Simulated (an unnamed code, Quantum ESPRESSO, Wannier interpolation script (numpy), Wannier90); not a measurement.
# Berry curvature and Hall response of VRu, part 2 of 2

Aim: the intrinsic anomalous Hall and Nernst conductivities of VRu, and how far they are converged.

Quantum ESPRESSO and Wannier90; PBE, plane waves, spinors with spin–orbit coupling; Wannier interpolation.

So far. Step 2 (SCF on spinors): The largest moment ends at 0.54 μB, far under the largest typed one.

## Step 7: Hall conductivity by postw90

Level of this step: PBE plane-wave DFT on spinors with spin-orbit coupling, PseudoDojo norm-conserving fully relativistic potentials; Wannier interpolation, rigid bands, intrinsic parts; majority spin along the axis (Wannier90).

postw90 sums the same curvature point by point at zero temperature, here on a coarse mesh as a check of size and sign.

w.win reads:

```
(the same file with)
berry = true
berry_task = ahc
berry_kmesh = 15 15 15
fermi_energy_min = 20.1651
fermi_energy_max = 22.1651
fermi_energy_step = 0.1
```

Command:

```console
$ OMP_NUM_THREADS=1 mpirun -n 2 postw90.x w > ahc.out
```

The program printed:

```text
[excerpt: banners, tables of k-points and intermediate centres left out]
                                    SYSTEM
                                    ------
                              Lattice Vectors (Ang)
                    a_1     2.990000   0.000000   0.000000
                    a_2     0.000000   2.990000   0.000000
                    a_3     0.000000   0.000000   2.990000
                   Unit Cell Volume:      26.73090  (Ang^3)
                        Reciprocal-Space Vectors (Ang^-1)
                    b_1     2.101400   0.000000   0.000000
                    b_2     0.000000   2.101400   0.000000
                    b_3     0.000000   0.000000   2.101400
 *----------------------------------------------------------------------------*
 |   Site       Fractional Coordinate          Cartesian Coordinate (Ang)     |
 +----------------------------------------------------------------------------+
 | v    1   0.50000   0.50000   0.50000   |    1.49500   1.49500   1.49500    |
 | ru   1   0.00000   0.00000   0.00000   |    0.00000   0.00000   0.00000    |
 *----------------------------------------------------------------------------*
 *-------------------------------- POSTW90 -----------------------------------*
 |  Number of Wannier Functions               :                36             |
 |  Number of electrons per state             :                 1             |
 |  Scissor shift applied to conduction bands :             0.000             |
 |  Number of valence bands                   :       not defined             |
 |  Fermi energy     :      21 steps from   20.165 to   22.165 eV             |
 |  Output verbosity (1=low, 5=high)          :                 1             |
 |  Timing Level (1=low, 5=high)              :                 1             |
[... cut ...]
 ==========    -0.0000    -0.0000  -160.9042
 Fermi energy (ev):   21.1651
  Points triggering refinement:    8( 0.24%)
 AHC (S/cm)       x          y          z
 ==========    -0.0000    -0.0000   -24.8121
 Fermi energy (ev):   21.2651
  Points triggering refinement:    0( 0.00%)
 AHC (S/cm)       x          y          z
 ==========    -0.0000    -0.0000   134.2562
 Fermi energy (ev):   21.3651
  Points triggering refinement:    0( 0.00%)
 AHC (S/cm)       x          y          z
 ==========     0.0000    -0.0000   -22.6351
 Fermi energy (ev):   21.4651
  Points triggering refinement:    0( 0.00%)
 AHC (S/cm)       x          y          z
 ==========     0.0000     0.0000   446.3689
 Fermi energy (ev):   21.5651
  Points triggering refinement:   32( 0.95%)
 AHC (S/cm)       x          y          z
 ==========    -0.0000    -0.0000 -8459.5703
 Fermi energy (ev):   21.6651
  Points triggering refinement:   40( 1.19%)
 AHC (S/cm)       x          y          z
 ==========     0.0000    -0.0000  2584.3302
 Fermi energy (ev):   21.7651
  Points triggering refinement:   48( 1.42%)
 AHC (S/cm)       x          y          z
 ==========    -0.0000    -0.0000  2329.1367
 Fermi energy (ev):   21.8651
  Points triggering refinement:   44( 1.30%)
 AHC (S/cm)       x          y          z
 ==========    -0.0000    -0.0000  1259.4951
 Fermi energy (ev):   21.9651
  Points triggering refinement:   20( 0.59%)
 AHC (S/cm)       x          y          z
 ==========    -0.0000    -0.0000   914.9543
 Fermi energy (ev):   22.0651
  Points triggering refinement:   36( 1.07%)
 AHC (S/cm)       x          y          z
 ==========    -0.0000     0.0000  -213.8764
 Fermi energy (ev):   22.1651
  Points triggering refinement:  116( 3.44%)
 AHC (S/cm)       x          y          z
 ==========     0.0001    -0.0004 61189.1230
 *===========================================================================*
 *===========================================================================*
 All done: postw90 exiting
```

Hardware: 2 MPI ranks of Arm Neoverse V2, shared host.

T = 0 K, mesh [15, 15, 15]. Table of anomalous Hall conductivity, xy by shift of the Fermi energy, zero at the Fermi energy typed for the model:

```csv
shift of the Fermi energy (eV),"anomalous Hall conductivity, xy (S/cm)"
-1.000,68.5
-0.900,23.6
-0.800,-377
-0.700,-379
-0.600,8.7
-0.500,127
-0.400,90
-0.300,-103
-0.200,-101
-0.100,-161
0.000,-24.8
0.100,134
0.200,-22.6
0.300,446
0.400,-8460
0.500,2584
0.600,2329
0.700,1260
0.800,915
0.900,-214
1.000,61189
```

The scan is centred on the Fermi energy typed for the model. At zero temperature and on this coarse mesh it is a rough check.

## Step 8: Sums over the zone

The Berry curvature peaks sharply where spin–orbit coupling splits states near the Fermi energy, so the sum is repeated on finer meshes, and a temperature smooths the occupation step.

A script takes Wannier90's subspace and gauge as they are, with no iterations of its own, and reads the exact spin matrices. Pairs of states closer than 0.02 eV are damped in the spin and orbital sums (the key broadening serves the optics alone). Meshes are rounded to multiples of the Wannier mesh, and the results are averaged over the point group, which imposes its zeros and equalities. The key l_leaves_out drops the listed p shells from the orbital operator. Vectors are given as (σ_yz, σ_zx, σ_xy). The axis is that of the majority spin, which the programs print as a positive magnetization (up less down electrons); the magnetic moment of electrons points against their spin, so papers that count along it give the other sign.

berry.in reads:

```
seed = w
model = wannier90
reduce_mesh = true
fermi_energy = 21.16508
temperature = 200
threads = 2
electrons = 13
moments = 0.000 0.000 0.538  -0.000 -0.000 -0.097
meshes = 20 20 20  40 40 40  60 60 60
outer_window = 12.9 68.02
frozen_window = 12.9 24.17
l_leaves_out = 2 5  # p shells of the metals
broadening = 0.1
plane = -0.5 -0.0 -0.5  1 0 0  0 0 1
plane_points = 61
node_window = 0.2
node_mesh = 14
```

Command:

```console
$ python berry.py berry.in
```

The program printed:

```text
Wannier interpolation of Berry-phase quantities

 bands 74, functions 36, k-points 125 (5 5 5), neighbours 6
 states in the outer window: 68 to 73; frozen: 20 to 22
 subspace: Omega_I = 26.1385 A^2 [...]; least singular value of the projections 1.14e-01; [...]; share on the trial orbitals 0.9899
 total spread 45.3347 A^2
   n      centre (A)                     spread (A^2)
   1    1.4950    1.4950    1.4950     1.8800
   2    1.4950    1.4950    1.4950     1.9146
   3    1.4950    1.4950    1.4950     1.8047
   4    1.4950    1.4950    1.4950     1.8328
   5    1.4950    1.4950    1.4950     1.8047
   6    1.4950    1.4950    1.4950     1.8330
[...]
sums are averaged over 16 operations of the point group (8 with time reversal)
 Fermi level of the model for 13 electrons at 200 K: 21.1724 eV (+7 meV from the typed one)
 model ready after 9 s

 anomalous Hall conductivity at the Fermi level (S/cm)
   mesh            T = 0: yz          zx          xy    |  T: yz          zx          xy       seconds   points summed
   20   20   20          0.0         0.0      -388.8  |         0.0         0.0      -232.3      10.3      8000
   40   40   40          0.0         0.0      -191.8  |         0.0         0.0      -247.5      12.2      9375
   60   60   60          0.0         0.0      -192.1  |         0.0         0.0      -203.4      32.3     24500
 mesh 20 20 20: spin Hall z:xy x:yz y:zx     -25.5    -170.4    -404.9; orbital    3551.4    3542.8    3636.2; Nernst   0.000   0.000  -2.558
 mesh 40 40 40: spin Hall z:xy x:yz y:zx      14.4    -291.6    -303.2; orbital    3672.1    3603.3    3595.9; Nernst   0.000   0.000  -1.079
 mesh 60 60 60: spin Hall z:xy x:yz y:zx       9.1    -240.6    -275.3; orbital    3619.1    3559.7    3570.8; Nernst   0.000   0.000  -1.804
 largest part removed by the averaging on the shifted mesh 20 20 20 (noise of model and mesh): ahc 32, shc 115, ohc 171

 at the Fermi level, T = 200 K: states below 13.001, density of states 2.650 /eV a cell
 anomalous Nernst conductivity yz zx xy (A/(m K)):     0.000     0.000    -1.804
 plasma energies xx yy zz (eV):    6.335    6.335    6.342
 spin moment of the model (muB):    0.000    0.000    0.579
 orbital moment about the atoms (muB):   0.0000   0.0000  -0.0097
 spin Hall conductivity ((hbar/e) S/cm); rows current, columns field
   x         0.0        0.0        0.0
             0.0        0.0     -240.6
             0.0      275.3        0.0
   y         0.0        0.0      240.6
             0.0        0.0        0.0
          -275.3        0.0        0.0
   z         0.0        9.1        0.0
            -9.1        0.0        0.0
             0.0        0.0        0.0
 orbital (atom-centred) Hall conductivity ((hbar/e) S/cm); rows current, columns field
   x         0.0        0.0        0.0
             0.0        0.0     3559.7
             0.0    -3570.8        0.0
   y         0.0        0.0    -3559.7
             0.0        0.0        0.0
          3570.8        0.0        0.0
   z         0.0     3619.1        0.0
         -3619.1        0.0        0.0
             0.0        0.0        0.0
[...]
curvature map on 61 x 61 points: largest |Omega| x y z (A^2)      236.3        0.0      938.1

 touching points of neighbouring bands within 0.2 eV: 40 found (11 s; the search isn't exhaustive)
    k (fractional)              lower band  E-EF (eV)  Chern number
  -0.3338   0.2229   0.0000       14      -0.045 line or unresolved
   0.2229  -0.3338   0.0000       14      -0.045 line or unresolved
   0.1565  -0.2004  -0.5000       13      -0.181 line or unresolved
  -0.2004   0.1565  -0.5000       13      -0.181 line or unresolved
   0.5000  -0.2005   0.1564       13      -0.181 line or unresolved
  -0.2005   0.5000   0.1564       13      -0.181 line or unresolved
   0.3862   0.2164   0.0000       14      -0.150 line or unresolved
   0.2164   0.3862   0.0000       14      -0.150 line or unresolved
   0.0000   0.1104  -0.4161       16       0.079 line or unresolved
   0.0710  -0.0710   0.2108       14       0.178 line or unresolved
  -0.0710   0.0710   0.2108       14       0.178 line or unresolved
  -0.1492   0.0000   0.2962       14      -0.119       -1
   0.0000  -0.1492   0.2962       14      -0.119       -1
  -0.2164  -0.3852   0.0000       14      -0.149 line or unresolved
  -0.3852  -0.2164   0.0000       14      -0.149 line or unresolved
   0.1556   0.2254   0.0000       13      -0.015 line or unresolved
   0.2254   0.1556   0.0000       13      -0.015 line or unresolved
   0.2754   0.0076  -0.2348       14       0.103 line or unresolved
   0.0076   0.2754  -0.2348       14       0.103 line or unresolved
  -0.0692  -0.0728   0.2108       14       0.178 line or unresolved
  -0.0728  -0.0692   0.2108       14       0.178 line or unresolved
  -0.2756   0.0000   0.2340       14       0.100 line or unresolved
   0.0000  -0.2756   0.2340       14       0.100 line or unresolved
   0.1626  -0.1881   0.0000       13       0.119 line or unresolved
  -0.1881   0.1626   0.0000       13       0.119 line or unresolved
   0.0000   0.1492   0.2962       14      -0.119       -1
   0.1492   0.0000   0.2962       14      -0.119       -1
  -0.2166   0.3894   0.0000       14      -0.152 line or unresolved
   0.3894  -0.2166   0.0000       14      -0.152 line or unresolved
   0.4320  -0.2548   0.0000       14       0.023 line or unresolved
  -0.2548   0.4320   0.0000       14       0.023 line or unresolved
   0.1533   0.3130   0.0000       14      -0.187 line or unresolved
   0.3130   0.1533   0.0000       14      -0.187 line or unresolved
   0.1477   0.0000  -0.2635       15       0.041 line or unresolved
   0.0000   0.1477  -0.2635       15       0.041 line or unresolved
   0.2005  -0.5000  -0.1564       13      -0.181 line or unresolved
  -0.5000   0.2005  -0.1564       13      -0.181 line or unresolved
  -0.0084   0.2754   0.2349       14       0.103 line or unresolved
   0.2754  -0.0084   0.2349       14       0.103 line or unresolved
   0.3698   0.2190  -0.1266       13      -0.035 line or unresolved

 done after 82 s
```

Run time: 82 s. Hardware: 2 threads; peak memory 0.6 GiB; 2.4 min of CPU time.

The model could not be held against a path, so its sums are not taken as properties.

Numbers from this step:

```yaml
least_singular_value_of_the_projections: 0.1138
```

## Step 9: Spin Hall conductivity by postw90

postw90 gives one component by its own formula, as a check of size and sign.

w.win reads:

```
(the same file with)
berry = true
berry_task = shc
shc_method = qiao
berry_kmesh = 15 15 15
shc_alpha = 1
shc_beta = 2
shc_gamma = 3
kubo_adpt_smr = false
kubo_smr_fixed_en_width = 0.02
fermi_energy_min = 20.1651
fermi_energy_max = 22.1651
fermi_energy_step = 0.1
```

Command:

```console
$ OMP_NUM_THREADS=1 mpirun -n 2 postw90.x w > shc.out
```

The program printed:

```text
[excerpt: banners, tables of k-points and intermediate centres left out]
                                    SYSTEM
                                    ------
                              Lattice Vectors (Ang)
                    a_1     2.990000   0.000000   0.000000
                    a_2     0.000000   2.990000   0.000000
                    a_3     0.000000   0.000000   2.990000
                   Unit Cell Volume:      26.73090  (Ang^3)
                        Reciprocal-Space Vectors (Ang^-1)
                    b_1     2.101400   0.000000   0.000000
                    b_2     0.000000   2.101400   0.000000
                    b_3     0.000000   0.000000   2.101400
 *----------------------------------------------------------------------------*
 |   Site       Fractional Coordinate          Cartesian Coordinate (Ang)     |
 +----------------------------------------------------------------------------+
 | v    1   0.50000   0.50000   0.50000   |    1.49500   1.49500   1.49500    |
 | ru   1   0.00000   0.00000   0.00000   |    0.00000   0.00000   0.00000    |
 *----------------------------------------------------------------------------*
 *-------------------------------- POSTW90 -----------------------------------*
 |  Number of Wannier Functions               :                36             |
 |  Number of electrons per state             :                 1             |
 |  Scissor shift applied to conduction bands :             0.000             |
 |  Number of valence bands                   :       not defined             |
 |  Fermi energy     :      21 steps from   20.165 to   22.165 eV             |
 |  Output verbosity (1=low, 5=high)          :                 1             |
 |  Timing Level (1=low, 5=high)              :                 1             |
[... cut ...]
 +----------------------------------------------------------------------------+
 | Completeness relation is fully satisfied [Eq. (B1), PRB 56, 12847 (1997)]  |
 +----------------------------------------------------------------------------+
 |                  b_k Vectors (Ang^-1) and Weights (Ang^2)                  |
 |                  ----------------------------------------                  |
 |            No.         b_k(x)      b_k(y)      b_k(z)        w_b           |
 |            ---        --------------------------------     --------        |
 +----------------------------------------------------------------------------+
 |                           b_k Directions (Ang^-1)                          |
 |                           -----------------------                          |
 |            No.           x           y           z                         |
 |            ---        --------------------------------                     |
 +----------------------------------------------------------------------------+
 Reading restart information from file w.chk :
 written on   at 20:14:49 ... done
 Reading overlaps from w.mmn in get_AA_R
 Reading spin matrices from w.spn in get_SS_R : Created
 Reading spin matrices from w.spn in get_SHC_R : Created
 Reading overlaps from w.mmn in get_SHC_R
 Properties calculated in module  b e r r y
   * Spin Hall Conductivity
     Qiao's SHC (Phys.Rev.B 98.214402)
     Fermi energy scan
 Calculation started
   k-points       wall      diff
 Interpolation grid: 15 15 15
 Using fixed smearing
       fixed smearing width    0.020 eV
 Output data files related to Spin Hall conductivity:
   * w-shc-fermiscan.dat
 All done: postw90 exiting
```

T = 0 K, mesh [15, 15, 15]. Spin Hall conductivity, z:xy against shift of the Fermi energy, zero at the Fermi energy typed for the model:

```csv
shift of the Fermi energy (eV),"spin Hall conductivity, z:xy ((hbar/e) S/cm)"
-1.000,-24.7
-0.900,3
-0.800,18
-0.700,37.6
-0.600,10.9
-0.500,-53.2
-0.400,-127
-0.300,-56
-0.200,30.7
-0.100,37.9
0.000,24.9
0.100,-57.2
0.200,-31.6
0.300,16.5
0.400,2780
0.500,-481
0.600,528
0.700,184
0.800,-493
0.900,50.9
1.000,-6941
```

The scan is centred on the Fermi energy typed for the model. At zero temperature and on this coarse mesh it is a rough check.

## Step 10: Summary of results

| Quantity | Value |
| --- | --- |
| Hall conductivities | none obtained |

In words: No Hall value is taken from this chain: the model could not be checked on a path, as told above.

[Logs and program files are shortened in this print: banners, set-up blocks, solver, clock and traceback lines can be left out without a mark of their own.]

[Logs are printed without paths, hosts, clocks, repeated set-up lines and the standing remarks that a program may print on its own settings, such as how far it seeks lower states.]

[Hosts, paths, dates, database ids (printed as entryN), source tags and the programs' standing remarks are cut or masked in the printed files.]

[Where a cell is said to come from a database of computed structures, the database is the Materials Project.]

[Lattice constants of own cells that a recipe calls measured were typed without a cited source.]

[This study's Quantum ESPRESSO runs used version 7.5.]
